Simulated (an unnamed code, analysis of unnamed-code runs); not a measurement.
# Charge state 0 of V_Mg in MgB2C2 (Pnnm), part 2 of 2

Wanted: the geometry of V_Mg at charge 0 in MgB2C2 (Pnnm), and the states that it brings. We take a cell of 60 host atoms with 1 Mg taken out.

unnamed code; plane-wave PAW DFT, PBEsol; relaxation and single points of a defect supercell.

So far: The starting structure; Geometry, PBEsol.

## (3) Levels and charges at this geometry

Level of this step: plane-wave PAW DFT, PBEsol; single point of a neutral defect supercell on the structure relaxed with PBEsol; PAW set soft_1 (unnamed code).

This run also reports how far each state near the gap is spread.

The input, q0.point/input.yaml:

```yaml
crystal:
  checkpoint: "../q0.relax_smeared.run"
  host: checkpoint
basis:
  ecutwfc: 420
  xc_grid: 2
hamiltonian:
  xc: pbesol
  pseudopotentials: { kind: paw, paw: { folder: soft_1 }, xc_functional: pbe }
kpoints:
  mp_grid: { grid: [1, 1, 1] }
scf:
  occupations: { method: fermi_dirac, width: 0.01 }
  max_iter: 100
output:
  forces: true
  eigenvalues: true
  charged_corrections:
    epsilon: [10.49, 6.47, 9.36]
    static_epsilon: [15.97, 10.3, 13.23]
    defect_position: [0.5, 0.5, 0.666667]
  eigenstates: { localisation: true }
  populations: true
  band_densities: [{ bands: [v1, v1] }, { bands: [c1, c1] }]
  write_density: true
  write_potential: true
  volumetric_format: npy
  elf: true
checkpoint:
  read: "../q0.relax_smeared.run"
  write: "../q0.point.run"
  compress: false
  write_wavefunctions: false
  write_every: 100000
```

Started as:

```console
$ dft run input.yaml --threads 4 --pin off --max-ram 7536MiB --backend cpu --events-out ev --progress --plain --runs-dir out
```

Numbers of over 12 decimals in the logs are rounded to 6 here.

What it wrote:

```text
[...]
Warning: at least one further symmetry operation maps every atom of the structure, as the run holds it, onto an atom to within 2.83e-5 (fractional), and is not used: no operation is sought that the atoms, as the run holds them, miss by more than 2.00e-5, [...]
crystal.checkpoint: the structure is that of <dir>, a `relax` run, at its step 6: its result, under pbesol at a charge of 0 e; 59 atoms read, 0 with a starting moment; crystal.structure_sha256 for this input is
[...]
Crystal: 59 atoms, lattice volume = 549.435 Å³
Basis set: ecut = 420 eV, 10723 PW (Γ), exchange–correlation on 120×120×120 points (8 copies of the dense FFT grid, shifted against one another)
Bands: 198, of which v1, the nominal top of the filled ones, is band 139 counted from 1 (138 counted from 0)
Symmetry: 1 space group operations
[...]
k-points: 1
[...]
Stability of the state it starts from, as read at its close in the unpolarized treatment: not read negative (Ritz values of 1 − χ₀K, real part plus size of imaginary part, from 1.1 to 1.8, by its mixing steps under no symmetry)
[...]
SCF iter   1: F=—  HF=-30624.099808 eV  |F-HF|=—  |Δ(HF+E_count)|=         —  Δρ=1.40e-7  dr2=1.32e-10  ethr=1.00e-12  ⟨swp⟩=4.0  Hψ=470  notcnv=0
[...]
SCF iter   2: F=-30624.099808 eV  HF=-30624.099808 eV  |F-HF|=3.27e-11  |Δ(HF+E_count)|=  5.46e-11  Δρ=8.74e-8  dr2=5.93e-11  ethr=1.00e-12  ⟨swp⟩=5.0  Hψ=714  notcnv=0
SCF 1 converged in 2 iterations: F = -30624.099808 eV  dr2 = 5.93e-11
[...]
SCF converged after 2 iterations
Free energy (F): -30624.099808 eV
[...]
Internal energy: -30624.099808 eV  (E = F + TS)
E sigma→0 (E₀):  -30624.099808 eV
Fermi energy:    7.505235 eV
[...]
--- Forces (eV/Å), atoms counted from 1 ---
  atom   1  Mg     0.00031124    -0.00047718    -0.00022609
  atom   2  Mg     0.00019983    -0.00001950    -0.00002912
  [... 22 atoms left out ...]
  atom  25  B     -0.00007438     0.00016986    -0.00160718
  [... 8 atoms left out ...]
  atom  34  C      0.00276013    -0.00050469     0.00101859
  atom  35  C     -0.00052490    -0.00028820     0.00195018
  [... 8 atoms left out ...]
  atom  44  B      0.00067126    -0.00031978    -0.00052924
  [... 2 atoms left out ...]
  atom  47  B     -0.00129462    -0.00061949    -0.00136110
  atom  48  B      0.00109221     0.00109851    -0.00128035
  [... 2 atoms left out ...]
  atom  51  B     -0.00168549     0.00094707    -0.00122635
  [... 1 atom left out ...]
  atom  53  C      0.00064293     0.00020082     0.00094430
  atom  54  C      0.00118506    -0.00055338     0.00037191
  [... 1 atom left out ...]
  atom  56  C      0.00048921    -0.00032990     0.00106319
  [... 3 atoms left out ...]
  max |Σ_I F_I| component: 1.93e-6 eV/Å
--- Band table (eV) ---
[...]
--- Löwdin populations: 59 sites ---
  site symbol       q [e]
     0     Mg      8.3243
     1     Mg      8.3172
  [... 22 atoms left out ...]
    24      B      3.0806
  [... 8 atoms left out ...]
    33      C      4.5158
    34      C      4.5159
  [... 8 atoms left out ...]
    43      B      3.0806
  [... 2 atoms left out ...]
    46      B      3.0806
    47      B      3.0231
  [... 2 atoms left out ...]
    50      B      3.0232
  [... 1 atom left out ...]
    52      C      4.5159
    53      C      4.5159
  [... 1 atom left out ...]
    55      C      4.5193
  [... 3 atoms left out ...]
  spilling = 0.005184 (of n_electrons = 278.000000)
--- Band densities, each state counted as filled ---
  window                                       electrons  max residual (eV)  cut levels
  bands: [v1, v1]                               2.000000             3.2e-9           0
  bands: [c1, c1]                               2.000000             1.2e-6           0
```

It took 3.2 s on 4 threads of Arm Neoverse V1, shared host; peak memory 0.65 GiB; 8.4 s of CPU time.

From eigenstates.tsv, first k-point; energies on the run's zero. The participation number counts the atoms that a state is spread over, of 59; bands count from 0.

| spin | band | energy (eV) | occupation | participation | largest share on | share |
| --- | --- | --- | --- | --- | --- | --- |
| both | 133 | 6.709 | 2.00 | 37.6 | C15 | 0.05 |
| both | 134 | 6.814 | 2.00 | 26.6 | C59 | 0.10 |
| both | 135 | 6.859 | 2.00 | 30.3 | C53 | 0.06 |
| both | 136 | 6.963 | 2.00 | 45.8 | C59 | 0.03 |
| both | 137 | 7.041 | 2.00 | 45.6 | C56 | 0.03 |
| both | 138 | 7.057 | 2.00 | 45.1 | C57 | 0.04 |
| both | 139 | 7.951 | 0.00 | 43.4 | C34 | 0.03 |
| both | 140 | 9.213 | 0.00 | 32.1 | B26 | 0.05 |
| both | 141 | 9.337 | 0.00 | 30.8 | B6 | 0.07 |
| both | 142 | 9.644 | 0.00 | 42.3 | B49 | 0.05 |
| both | 143 | 10.186 | 0.00 | 29.2 | B26 | 0.06 |

Under PBEsol at the zone centre alone, the highest filled state is spread over 45 of 59 atoms, and the lowest empty one, 0.89 eV above it, is spread over 43 of 59 atoms.

Valence electrons by atom (Löwdin), nearest atoms first, with the excess over far atoms of the same element, which can also hold differences between inequivalent host sites (the log counts sites from 0):

| atom | distance from the centre (Å) | electrons | excess |
| --- | --- | --- | --- |
| B48 | 2.31 | 3.023 | -0.142 |
| B51 | 2.33 | 3.023 | -0.142 |
| C53 | 2.35 | 4.516 | -0.071 |
| C34 | 2.35 | 4.516 | -0.071 |
| C54 | 2.36 | 4.516 | -0.071 |
| C35 | 2.36 | 4.516 | -0.071 |
| C56 | 2.44 | 4.519 | -0.067 |
| B44 | 2.44 | 3.081 | -0.084 |

Smooth density of the highest filled band in the ab plane at fractional z = 0.667, through the centre, with atoms of Mg and B and C within 0.45 Å of it.

Ten steps, logarithmic in the rise over the least value, from '0' (0.000 Å⁻³) to '9' (0.083 Å⁻³), each cell a mean:
```
231258989987777887886201
110136647876666664465201
100023423555444432133201
000012221232111110012100
012111121111110000000000
144422111123321000000000
135542100012221110000000
343443200000000110001223
554244310011110121012344
666425420012220133134556
777756741022321146556677
777887862022321047878877
777775763012321036868877
766652453012221014644677
555431122012221002442366
433210011000110001344345
211100001111100001235543
000000000123321111124552
100000000012321111112332
000110000000012112211000
100231012332345313321000
100354145555567644542001
100467567766678986863112
221379889877778998985223
```
Columns run along a (8.5 Å), rows up along b (8.5 Å). Atoms in or near the plane, at fractional coordinates: Mg at (0.00, 0.00), B at (0.43, 0.79), B at (0.93, 0.30), B at (0.07, 0.70), B at (0.57, 0.21), C at (0.21, 0.50), C at (0.72, 0.01), C at (0.29, 0.99), C at (0.79, 0.49).

Smooth density of the lowest empty band in the ab plane at fractional z = 0.667, through the centre, with atoms of Mg and B and C within 0.45 Å of it.

Values in units of 1e-2 Å⁻³, 13 rows by 16 columns, each cell a mean:
```
0.0 0.0 0.2 0.7 1.6 7.2 3.3 0.5 0.0 0.3 0.7 0.8 4.2 1.4 0.1 0.0
0.0 0.0 0.0 0.0 0.2 2.2 2.9 0.5 0.0 0.1 0.1 0.0 0.4 0.4 0.1 0.0
0.3 0.2 0.0 0.0 0.0 0.2 0.7 0.5 0.4 0.1 0.0 0.0 0.0 0.1 0.1 0.1
0.6 0.6 0.1 0.0 0.0 0.0 0.0 0.5 0.5 0.1 0.0 0.0 0.0 0.0 0.1 0.2
0.3 2.0 1.7 0.1 0.0 0.0 0.0 0.0 0.0 0.0 0.1 0.3 0.1 0.0 0.0 0.0
0.4 2.5 6.0 1.7 0.4 0.2 0.0 0.0 0.0 0.0 0.4 2.5 1.7 0.3 0.3 0.0
0.1 0.9 3.3 2.9 4.4 1.0 0.1 0.0 0.0 0.0 0.3 2.1 3.0 5.5 2.6 0.5
0.1 0.1 0.2 0.2 1.7 0.8 0.0 0.0 0.0 0.0 0.1 0.1 0.2 3.6 4.0 1.1
0.0 0.0 0.0 0.0 0.1 0.1 0.0 0.0 0.1 0.0 0.0 0.0 0.0 0.4 1.6 0.6
0.4 0.1 0.0 0.0 0.0 0.0 0.1 0.4 0.9 0.2 0.0 0.0 0.0 0.0 0.3 0.9
0.1 0.0 0.1 0.1 0.0 0.0 0.1 0.2 0.3 1.0 0.9 0.1 0.0 0.0 0.0 0.1
0.0 0.0 0.3 1.1 0.3 0.1 0.1 0.0 0.2 1.9 4.3 1.3 0.0 0.1 0.0 0.0
0.0 0.0 0.6 3.9 3.2 1.6 0.8 0.1 0.1 1.3 5.9 4.1 2.2 0.6 0.1 0.0
```
Columns run along a (8.5 Å), rows up along b (8.5 Å). Atoms in or near the plane, at fractional coordinates: Mg at (0.00, 0.00), B at (0.43, 0.79), B at (0.93, 0.30), B at (0.07, 0.70), B at (0.57, 0.21), C at (0.21, 0.50), C at (0.72, 0.01), C at (0.29, 0.99), C at (0.79, 0.49).

Valence density in the ab plane at fractional z = 0.667, through the centre, with atoms of Mg and B and C within 0.45 Å of it. It is the smooth field of the valence electrons, not physical close to the nuclei.

Ten steps, logarithmic in the rise over the least value, from '0' (0 e/Å³) to '9' (24 e/Å³), each cell a mean:
```
973113444311001234432127
552012344321000123321102
110001233321100011111101
110000112322100000000001
221000011222210000000011
222100001122210000000011
222210000122210000000001
222210000011110000000001
123321000000000011110000
123333100000000112221000
112344310000000123432110
012344421000000023443211
011234431000000012444321
001123321000000001344321
100011211000000000123322
100000000001110000012322
210000000011221000011222
210000000012222100001222
210000000001222110000122
110000000001222211000011
110011100000123322100001
200112221000112333210013
731123432100012344321147
972123443210011344431159
```
Columns run along a (8.5 Å), rows up along b (8.5 Å). Atoms in or near the plane, at fractional coordinates: Mg at (0.00, 0.00), B at (0.43, 0.79), B at (0.93, 0.30), B at (0.07, 0.70), B at (0.57, 0.21), C at (0.21, 0.50), C at (0.72, 0.01), C at (0.29, 0.99), C at (0.79, 0.49).

From the caveats of place-levels on the PBEsol run of this state at the zone centre alone, each cut to its opening words:

- charge 0: its only k-point is the zone centre, where a defect's energies can be off by tenths of an eV or more
- charge 0: its alignment with the host at atomic sites is doubtful: the mean over the far sites moves by +0.0726 eV from their farther parts to their nearer, more than [...]
- charge 0: its displacements don't fall off away from the defect: farther atoms stand 0.034 Å off the host's places

## (4) Summary of results

| Quantity | Value |
| --- | --- |
| charge | 0 |
| total moment | none, the run has no spin polarisation |
| energy gained in the first finished relaxation of this state as set up | 2.20 eV, from the randomly displaced start |
| largest displacement from the ideal sites | 0.15 Å |
| atoms nearest to the centre | B 2.31, B 2.33, C 2.35, C 2.35, C 2.36, C 2.36 Å |
| highest filled state at the first k-point | spread over 45 of 59 atoms |
| lowest empty state at the first k-point | 0.89 eV above it, spread over 43 of 59 atoms |

At charge 0 the cell relaxes by 2.20 eV from its start (a figure that depends in part on that start) in its first finished relaxation; after the last one (PBEsol) atoms stand up to 0.15 Å from the ideal sites; at the first k-point the highest filled state is spread over 45 of 59 atoms and the lowest empty one lies 0.89 eV above it. place-levels (PBEsol) holds charge 0 at 0 μB (lowest) and 2 μB (0.73 eV over the lowest), and puts (0/−1) at 0.35 eV above the valence top, with a gap of 1.25 eV. The energy fell by 2.199 eV from the randomly displaced start; against the sites as typed, Mg4 ends farthest off, by 0.15 Å, once the mean shift is taken out. Keep in mind: sampling at the zone centre alone can move energies of charged and open-shell states by tenths of an eV or more in cells of this size; the images are only 8.3 Å apart; PBEsol makes the gap too small and tends to spread out bound carriers.

[Logs are printed without paths, hosts, clocks, repeated set-up lines and the standing remarks that a program may print on its own settings, such as how far it seeks lower states.]

[Hosts, paths, dates, database ids (printed as entryN), source tags and the programs' standing remarks are cut or masked in the printed files.]

[A defect's name tells the site on which it was built; relaxed atoms can leave that site.]

[For some hosts the program warned that the k-mesh of the response run may be too coarse for force constants and the static dielectric constant; such warnings are not shown here.]
